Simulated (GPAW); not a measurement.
## How the form of the self-energy moves the gap of GaN (P6_3mc)

Wanted: the gap of GaN (P6_3mc) under several approximations, with cost.

Calculated with GPAW 26.7.0; PBE and many-body steps on it, plane waves.

The database entry behind the starting cell differs from later determinations by our own check (about 0.3 % short, ideal inner coordinate), so it need not match the best structure at ambient conditions.

## 1. The structure

The structure is hexagonal, space group P6_3mc (No. 186). The conventional cell has a = 3.180 Å, b = 3.180 Å, c = 5.166 Å, α = 90.00°, β = 90.00°, γ = 120.00°. Ga has 4 N at 1.94 to 1.95 Å nearest. Nearest to N lie 4 Ga at 1.94 to 1.95 Å. Farther neighbours and most contacts between anions are not listed.

Coordinates:

```xyz
4
Lattice="3.1800 0.0000 0.0000 -1.5900 2.7540 0.0000 0.0000 0.0000 5.1660" Properties=species:S:1:pos:R:3 pbc="T T T"
Ga    0.0000    1.8360    0.0000
Ga    1.5900    0.9180    2.5830
N     0.0000    1.8360    1.9373
N     1.5900    0.9180    4.5203
```

The cell and positions come from the Crystallography Open Database and are kept as given unless a step says otherwise.

## 2. Empty states on the mesh, 6×6×4 mesh, 198 bands

This step: GPAW 26.7.0; DFT, PBE, plane waves, PAW.

The sums over transitions need many empty states on a uniform mesh; this step solves for them.

File run.py:

```python
import json
import numpy as np
from gpaw.mpi import world
from gpaw import GPAW

calc = GPAW('gs.gpw').fixed_density(kpts={'size': (6, 6, 4), 'gamma': True},
    parallel={'domain': 1, 'band': 1},
    txt='nscf.txt')
calc.diagonalize_full_hamiltonian(nbands=198)
calc.write('full.gpw', mode='all')
res = {}
kpts = calc.get_ibz_k_points()
res['kpts'] = kpts
res['eigenvalues'] = [calc.get_eigenvalues(kpt=k) for k in range(len(kpts))]
res['n_electrons'] = calc.get_number_of_electrons()

if world.rank == 0:
    with open('result.json', 'w') as f:
        json.dump(res, f, default=lambda x: x.tolist())
```

Run with:

```console
$ mpirun -n 12 gpaw python run.py
```

Numbers of over 12 decimals in the logs are rounded to 6 here.

What it wrote:

```text
Diagonalizing LCAO Hamiltonian
Converting LCAO to pw mode
convergence criteria:
- Maximum integral of absolute [eigenst]ate change: 4e-08 eV^2 / valence electron
maximum number of iterations: 100

SCF iterations
|iter     |     time |      energy | eigst |  dens |
|iter:   1|  |             | +0.74 |       |
|iter:   2|  |             | -0.92 |       |
|iter:   3|  |             | -2.01 |       |
[...]
|iter:   7|  |             | -6.37 |       |
|iter:   8|  |             | -7.24 |       |
|iter:   9|  |             | -8.07c|       |
SCF steps: 9
  __  _  _
 | _ |_)|_||  |
 |__||  | ||/\| - 26.7.0

Input parameters:
  mode=PW(ecut=600.0),
  convergence={'density': 1e-06, 'bands': -3},
  gpts=array([18, 18, 30]),
  kpts=MonkhorstPack(size=(6, 6, 4), gamma=True),
  maxiter=100,
  nbands=16,
  occupations=Occupations(name='fermi-dirac', width=0.001, fixmagmom=False),
  parallel={'domain': 1, 'band': 1},
  xc=XC(name='PBE')
Matrix size: 1521x1521
# Writing to full.gpw (mode='all')
  [... matrices ...]

timing:  # [seconds]
  Total: 5.360  # ━━━━━━━━━━━━━━━━━━━━━━━━━━━━━━━━━━━━━━━━━━━━━━━━━━━━━━━━━━━
```

Wall time 10 s (12 MPI ranks of Intel Xeon 6975P-C (Granite Rapids), shared host); peak memory 4 GiB; 2 min of CPU time.

Numbers from this step:

```yaml
gap: 2.050 eV
k_of_the_valence_top: 0, 0, 0
k_of_the_conduction_bottom: 0, 0, 0
least_direct_gap: 2.050 eV
k_points_computed: 24
lowest_point_of_the_top_converged_band_above_the_valence_top: 136.2501 eV
```

On this mesh the gap is 2.050 eV.

## 3. G0W0, Godby-Needs plasmon pole

Now the one-shot GW correction: screening in the RPA, then the self-energy of the levels asked for.

This step: G0W0 with a vertex from the rALDA kernel on PBE, plane waves, PAW.

File run.py:

```python
import json
import numpy as np
from gpaw.mpi import world
from gpaw.response.g0w0 import G0W0

gw = G0W0('full.gpw',
    filename='gw',
    kpts=[0],
    bands=(6, 10),
    ecut=150,
    nbands=188,
    integrate_gamma='WS',
    ppa=True,
    xc='rALDA',
    fxc_mode=None,
    fxc_modes=['GWP', 'GWS', 'GWG'],
    do_GW_too=True)
gw.calculate()
res = {mode: {k: v for k, v in r.items() if k != 'sigma_eskwn'}
       for mode, r in gw.all_results.items()}

if world.rank == 0:
    with open('result.json', 'w') as f:
        json.dump(res, f, default=lambda x: x.tolist())
```

Run with:

```console
$ mpirun -n 12 gpaw python run.py
```

What it wrote:

```text
Using integrator: PointIntegrator
FrequencyGridDescriptor(from 0.000+0.000j to 0.000+27.211j eV, 2 points)
Nonperiodic BCs:  [False False False]
Using integrator: PointIntegrator
FrequencyGridDescriptor(from 0.000+0.000j to 0.000+27.211j eV, 2 points)
Nonperiodic BCs:  [False False False]
  ___  _ _ _
 |   || | | |
 | | || | | |
 |__ ||_____|
 |___|

BZ k-points: Symmetries present (total): 6

  [... matrices ...]
144 k-points: 6 x 6 x 4 Monkhorst-Pack grid + [1/12,1/12,1/8]
24 k-points in the irreducible part of the Brillouin zone
       k-points in crystal coordinates                weights
   0:     0.00000000    0.00000000    0.00000000          1/144
   1:     0.00000000    0.00000000    0.25000000          2/144
   2:     0.00000000    0.00000000    0.50000000          1/144
   3:     0.16666667    0.00000000   -0.25000000          6/144
   4:     0.16666667    0.00000000    0.00000000          6/144
   5:     0.16666667    0.00000000    0.25000000          6/144
   6:     0.16666667    0.00000000    0.50000000          6/144
   7:     0.33333333   -0.16666667    0.00000000          6/144
   8:     0.33333333   -0.16666667    0.25000000         12/144
   9:     0.33333333   -0.16666667    0.50000000          6/144
          ...
  23:     0.50000000    0.50000000    0.50000000          3/144

Distributing spins, k-points and bands (1 x 1 x 4) over 12 processes
Number of blocks: 1

Quasi particle states:
k-points (IBZ indices): [0]
Band range: (6, 10)
  [... matrices ...]
Computational parameters:
Plane wave cut-off: 150 eV
Number of bands: 188
Coulomb cutoff: None
Broadening: 0.1 eV

fxc modes: GW, GWG, GWP, GWS
Kernel: rALDA
Using Godby-Needs plasmon-pole approximation:
  Fitting energy: i*E0, E0 = 1.000 Hartree
Summing all q:

Calculating screened Coulomb potential
No Coulomb truncation
FrequencyGridDescriptor(from 0.000+0.000j to 0.000+27.211j eV, 2 points)
Removing empty qpoint cache files...

Calculating chi0 body with:
    Ground state adapter containing:
    Number of spins: 1
    Number of kpoints: 144
    Number of irreducible kpoints: 24
    Number of completely occupied states: 8
    Number of partially occupied states: 8
    Occupied states memory: 1.1865234375 M / cpu

    Linear response parametrization:
    q_c: [1.3877787807814457e-17, 1.3877787807814457e-17, 0.0]
    Number of frequency points: 2
    Planewave cutoff: 150.0
    Number of bands: 188
    Number of planewaves: 197
    Broadening (eta): 1e-06
    comm.size: 12
    kncomm.size: 12
    blockcomm.size: 1

    Memory estimate of potentially large arrays:
        chi0_wGG: 1.184357 M / cpu
Integrating chi0 body.

Symmetries of q_c:
    Direct symmetries (Uq -> q): 6
    Indirect symmetries (TUq -> q): 6
In total 12 allowed symmetries.

  [... matrices ...]
24 groups of equivalent kpoints. 83.333333% reduction.

Integral kind: response function
Integrating chi0 head and wings.

Symmetries of q_c:
    Direct symmetries (Uq -> q): 6
    Indirect symmetries (TUq -> q): 6
In total 12 allowed symmetries.

  [... matrices ...]
24 groups of equivalent kpoints. 83.333333% reduction.

Integral kind: response function wings
Calculating rALDA kernel at 150.0 eV cutoff
q point 0 complete
q point 1 complete
q point 2 complete
q point 3 complete
q point 4 complete
q point 5 complete
[...]
q point 9 complete
q point 10 complete
q point 11 complete
[... the further q-points ...]

Results:
f:      Occupation numbers
eps:     KS-eigenvalues [eV]
vxc:     KS vxc [eV]
exx:     Exact exchange [eV]
sigma:   Self-energies [eV]
dsigma:  Self-energy derivatives
Z:       Renormalization factors
qp:      QP-energies [eV]

k-point 0 (0): (0.000, 0.000, 0.000)                GWP
band       f     eps     vxc     exx   sigma  dsigma       Z      qp
                                                                  GWP
   6   1.000   6.574 -19.044 -22.397   2.642  -0.295   0.772   6.025
   7   1.000   6.574 -19.044 -22.397   2.642  -0.295   0.772   6.025
   8   0.000   8.624 -15.767 -11.504  -3.263  -0.240   0.806   9.431
   9   0.000  10.965 -15.203 -10.099  -3.978  -0.224   0.817  11.884
                                                                  GWS
   6   1.000   6.574 -19.044 -22.397   2.794  -0.256   0.796   6.128
   7   1.000   6.574 -19.044 -22.397   2.794  -0.256   0.796   6.128
[...]
GWG
[...]
GW
[...]
7   1.000   6.574 -19.044 -22.397   2.589  -0.277   0.783   5.975
   8   0.000   8.624 -15.767 -11.504  -3.188  -0.226   0.815   9.501
   9   0.000  10.965 -15.203 -10.099  -3.860  -0.213   0.825  11.990
```

Wall time 7.1 min (12 MPI ranks); peak memory 8.1 GiB.

This step gave:

- gap with the vertex in the polarisability: 3.406 eV
- gap with the vertex in the self-energy: 3.663 eV
- gap with the vertex in both: 3.544 eV
- G0W0 gap on the points computed: 3.525 eV
- least direct G0W0 gap on the computed points: 3.525 eV
- Z at the valence top: 0.7832
- Z at the conduction bottom: 0.8153
- starting gap on the mesh: 2.050 eV
- k of the valence top: 0, 0, 0
- k of the conduction bottom: 0, 0, 0

The gap on the mesh goes from 2.05 eV to 3.53 eV, a correction of +1.48 eV.

## 4. G0W0 with rALDA vertex

run.py: that of step 3 with these lines changed.

```diff
@@ -9,4 +9,4 @@
     bands=(6, 10),
-    ecut=150,
-    nbands=188,
+    ecut=90,
+    nbands=87,
     integrate_gamma='WS',
@@ -14,5 +14,3 @@
     xc='rALDA',
-    fxc_mode=None,
-    fxc_modes=['GWP', 'GWS', 'GWG'],
-    do_GW_too=True)
+    fxc_mode='GWG')
 gw.calculate()
```

Run with:

```console
$ mpirun -n 12 gpaw python run.py
```

What it wrote:

```text
Using integrator: PointIntegrator
FrequencyGridDescriptor(from 0.000+0.000j to 0.000+27.211j eV, 2 points)
Nonperiodic BCs:  [False False False]
Using integrator: PointIntegrator
FrequencyGridDescriptor(from 0.000+0.000j to 0.000+27.211j eV, 2 points)
Nonperiodic BCs:  [False False False]
  ___  _ _ _
 |   || | | |
 | | || | | |
 |__ ||_____|
 |___|

BZ k-points: Symmetries present (total): 6

  [... matrices ...]
144 k-points: 6 x 6 x 4 Monkhorst-Pack grid + [1/12,1/12,1/8]
24 k-points in the irreducible part of the Brillouin zone
       k-points in crystal coordinates                weights
   0:     0.00000000    0.00000000    0.00000000          1/144
   1:     0.00000000    0.00000000    0.25000000          2/144
   2:     0.00000000    0.00000000    0.50000000          1/144
[...]
9:     0.33333333   -0.16666667    0.50000000          6/144
          ...
  23:     0.50000000    0.50000000    0.50000000          3/144

Distributing spins, k-points and bands (1 x 1 x 4) over 12 processes
Number of blocks: 1

Quasi particle states:
k-points (IBZ indices): [0]
Band range: (6, 10)
  [... matrices ...]
Computational parameters:
Plane wave cut-off: 90 eV
Number of bands: 87
Coulomb cutoff: None
Broadening: 0.1 eV

fxc modes: GWG
Kernel: rALDA
Using Godby-Needs plasmon-pole approximation:
  Fitting energy: i*E0, E0 = 1.000 Hartree
Summing all q:

Calculating screened Coulomb potential
No Coulomb truncation
FrequencyGridDescriptor(from 0.000+0.000j to 0.000+27.211j eV, 2 points)
Removing empty qpoint cache files...

Calculating chi0 body with:
    Ground state adapter containing:
    Number of spins: 1
    Number of kpoints: 144
    Number of irreducible kpoints: 24
    Number of completely occupied states: 8
    Number of partially occupied states: 8
    Occupied states memory: 1.1865234375 M / cpu

    Linear response parametrization:
    q_c: [1.3877787807814457e-17, 1.3877787807814457e-17, 0.0]
    Number of frequency points: 2
    Planewave cutoff: 90.0
    Number of bands: 87
    Number of planewaves: 97
    Broadening (eta): 1e-06
    comm.size: 12
    kncomm.size: 12
    blockcomm.size: 1

    Memory estimate of potentially large arrays:
        chi0_wGG: 0.287140 M / cpu
Integrating chi0 body.

Symmetries of q_c:
    Direct symmetries (Uq -> q): 6
    Indirect symmetries (TUq -> q): 6
In total 12 allowed symmetries.

  [... matrices ...]
24 groups of equivalent kpoints. 83.333333% reduction.

Integral kind: response function
Integrating chi0 head and wings.

Symmetries of q_c:
    Direct symmetries (Uq -> q): 6
    Indirect symmetries (TUq -> q): 6
In total 12 allowed symmetries.

  [... matrices ...]
24 groups of equivalent kpoints. 83.333333% reduction.

Integral kind: response function wings
Calculating rALDA kernel at 90.0 eV cutoff
q point 0 complete
q point 1 complete
q point 2 complete
[...]
q point 10 complete
q point 11 complete
[... the further q-points ...]

Results:
f:      Occupation numbers
eps:     KS-eigenvalues [eV]
vxc:     KS vxc [eV]
exx:     Exact exchange [eV]
sigma:   Self-energies [eV]
dsigma:  Self-energy derivatives
Z:       Renormalization factors
qp:      QP-energies [eV]

k-point 0 (0): (0.000, 0.000, 0.000)                GWG
band       f     eps     vxc     exx   sigma  dsigma       Z      qp
                                                                  GWG
   6   1.000   6.574 -19.044 -22.397   3.107  -0.265   0.790   6.380
   7   1.000   6.574 -19.044 -22.397   3.107  -0.265   0.790   6.380
   8   0.000   8.624 -15.767 -11.504  -2.825  -0.211   0.826   9.812
   9   0.000  10.965 -15.203 -10.099  -3.474  -0.201   0.833  12.321
```

Wall time 79 s (12 MPI ranks); peak memory 5.1 GiB; 15 min of CPU time.

Numbers from this step:

* quasiparticle gap on the points computed: 3.432 eV
* least direct quasiparticle gap on the computed points: 3.432 eV
* Z at the valence top: 0.7902
* Z at the conduction bottom: 0.8257
* starting gap on the mesh: 2.050 eV
* k of the valence top: 0, 0, 0
* k of the conduction bottom: 0, 0, 0

Against G0W0 in GPAW (6×6×4 mesh, 188 bands, screening to 150 eV, Godby-Needs plasmon pole), the gap moves by −0.094 eV.

## 5. The runs together

Times are wall times on 12 MPI ranks of Intel Xeon 6975P-C (Granite Rapids), shared host, good to a factor of about two.

```csv
run,mesh,bands,screening cutoff (eV),DFT gap (eV),gap on the mesh (eV),direct (eV),time
"G0W0, Godby-Needs plasmon pole",6×6×4,188,150,2.050,3.525,3.525,7.1 min
G0W0 with rALDA vertex,6×6×4,87,90,2.050,3.432,3.432,79 s
```

## 6. Summary of results

| Quantity | Value |
| --- | --- |
| G0W0, Godby-Needs plasmon pole | 3.525 eV |
| G0W0 with rALDA vertex | 3.432 eV |
| known limits | not at the basis limit; no spin-orbit coupling |

**Reading.** G0W0 with rALDA vertex: −0.094 eV against G0W0, Godby-Needs plasmon pole, at other bands or cutoff, so not like for like. With the rALDA kernel as a vertex the gap is 3.41 eV (in the polarisability), 3.66 eV (in the self-energy) and 3.54 eV (in both), against 3.53 eV without. Bands and cutoff are finite, so the gap is not at the basis limit. The miss can reach some tenths of an eV and take either sign; the mesh is an error of its own. These stock PAW sets were not made for GW; the filled d or f shell of Ga lies in the frozen core, which bears on start and correction. In the G0W0 runs levels were corrected at 1 k point alone, so a gap called «on the mesh» is the least over those, and an edge elsewhere would be missed. The many-body steps are scalar-relativistic: spin-orbit coupling is not in them.

[Paths, hosts, dates, memory and timing lines, banners, echoed tables and standing remarks are left out of the program output.]

[Logs are printed without paths, hosts, clocks, repeated set-up lines and the standing remarks that a program may print on its own settings, such as how far it seeks lower states.]

[Runs of the session that timed out or met a known fault of the program may be left out.]

[Hosts, paths, dates, database ids (printed as entryN), source tags and the programs' standing remarks are cut or masked in the printed files.]
